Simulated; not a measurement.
# Calculated records

```
! title: NdScO3 (Pnma): phonons and vibrational spectra
! method: DFT PBEsol+U, scalar-relativistic, plane waves, PAW; PAW set soft_1
! program: unnamed code
! settings of one run: cutoff 420 eV, 4×4×4 k-mesh, Gaussian occupations, smearing width 0.02 eV, collinear spin, U eff Nd: 5.0 eV, PAW set soft 1, Hubbard terms Nd f U_eff 5 eV, starting moments on Nd, summing to 12.64 μB
! cost: 7 runs, 5.8 min in all on 1 × NVIDIA GB200 with 16 threads of Arm Neoverse V2, shared host (the runs of this entry)
! notes: In doubt: a part-filled 4f shell, where there is one, can sit in one of many states (in some of the runs), so energies may not be the lowest and differences between runs may mislead; derivatives with an open 4f shell can jump between states (in some of the runs), which bears on forces and vibrations. The run is spin-polarised, with a total moment of 12.00 μB a cell (absolute 12.36). The ferromagnetic order comes from parallel starting moments and need not be the ground state. Spin-orbit coupling is left out, which can matter for the heavy elements here. The PAW files were made for PBE and serve the other functionals too. [rest of the remark cut]
! space group after relaxation (within 0.01 Å): Pnma
! volume per atom: 12.7 Å³
! gap on the k-mesh: 3.75 eV
! top of the zone-centre spectrum with the field: 656 cm⁻¹
! mean static dielectric constant: 30.7
! largest Born charge (third of the trace): 4.13 e
! imaginary modes at Γ (the only wavevector solved): none
! net magnetic moment of the cell as run: 12 μB
CELL_PARAMETERS angstrom
5.76686 0.00000 0.00000
0.00000 7.96448 0.00000
0.00000 0.00000 5.54845
ATOMIC_POSITIONS crystal
Nd 0.94411 0.25000 0.01449
Nd 0.05589 0.75000 0.98551
Nd 0.55589 0.75000 0.51449
Nd 0.44411 0.25000 0.48551
Sc 0.50000 0.00000 0.00000
Sc 0.50000 0.50000 0.00000
Sc 0.00000 0.00000 0.50000
Sc 0.00000 0.50000 0.50000
O 0.54130 0.25000 0.89067
O 0.45870 0.75000 0.10933
O 0.95870 0.75000 0.39067
O 0.04130 0.25000 0.60933
O 0.30134 0.94234 0.69791
O 0.69866 0.44234 0.30209
O 0.19866 0.05766 0.19791
O 0.80134 0.55766 0.80209
O 0.69866 0.05766 0.30209
O 0.30134 0.55766 0.69791
O 0.80134 0.94234 0.80209
O 0.19866 0.44234 0.19791
```

```
! title: Sb2S3 (Stibnite, Pnma): from the cell to its phonons
! method: DFT PBEsol, scalar-relativistic, plane waves, PAW; PAW set soft_1
! program: unnamed code
! settings of one run: cutoff 420 eV, 2×8×2 k-mesh, 1×4×1 q-mesh, fixed occupations, PAW set soft 1
! cost: 4 runs, 2.5 min in all on 1 × NVIDIA GB200 with 16 threads of Arm Neoverse V2, shared host (the runs of this entry)
! notes: In doubt: the program warns that the response may not be converged on this k-mesh (in some of the runs), which bears on dielectric and field responses. The program’s warnings: phonon interpolation lacks quadrupole term. The q mesh is too sparse to interpolate, so only the solved wavevectors are given. The program warns that the interpolation holds no quadrupole term, so branches close to Γ can be off in this crystal. Spin-orbit coupling is left out, which can matter for the heavy elements here. The PAW files were made for PBE and serve the other functionals too. With the macroscopic field of the longitudinal modes the top of the zone-centre spectrum lies at 325 cm⁻¹, against 324 cm⁻¹ without it. [rest of the remark cut]
! space group after relaxation (within 0.01 Å): Pnma
! volume per atom: 23.6 Å³
! gap on the k-mesh: 1.22 eV
! highest optical mode at the zone centre (no LO-TO term): 324 cm⁻¹
! top of the zone-centre spectrum with the field: 325 cm⁻¹
! lowest optical zone-centre mode: 24.3 cm⁻¹
! lowest mode on the q mesh (acoustic modes at Γ apart): 24.3 cm⁻¹
! imaginary modes on the 1×4×1 q mesh: none
CELL_PARAMETERS angstrom
11.30093 0.00000 0.00000
0.00000 3.83072 0.00000
0.00000 0.00000 10.91948
ATOMIC_POSITIONS crystal
Sb 0.47501 0.25000 0.32606
Sb 0.02499 0.75000 0.82606
Sb 0.97501 0.25000 0.17394
Sb 0.52499 0.75000 0.67394
Sb 0.34751 0.75000 0.03241
Sb 0.15249 0.25000 0.53241
Sb 0.84751 0.75000 0.46759
Sb 0.65249 0.25000 0.96759
S 0.29047 0.25000 0.19136
S 0.20953 0.75000 0.69136
S 0.79047 0.25000 0.30864
S 0.70953 0.75000 0.80864
S 0.54824 0.75000 0.12664
S 0.95176 0.25000 0.62664
S 0.04824 0.75000 0.37336
S 0.45176 0.25000 0.87336
S 0.37434 0.75000 0.44233
S 0.12566 0.25000 0.94233
S 0.87434 0.75000 0.05767
S 0.62566 0.25000 0.55767
```

[Logs are printed without paths, hosts, clocks, repeated set-up lines and the standing remarks that a program may print on its own settings, such as how far it seeks lower states.]

[Hosts, paths, dates, database ids (printed as entryN), source tags and the programs' standing remarks are cut or masked in the printed files.]
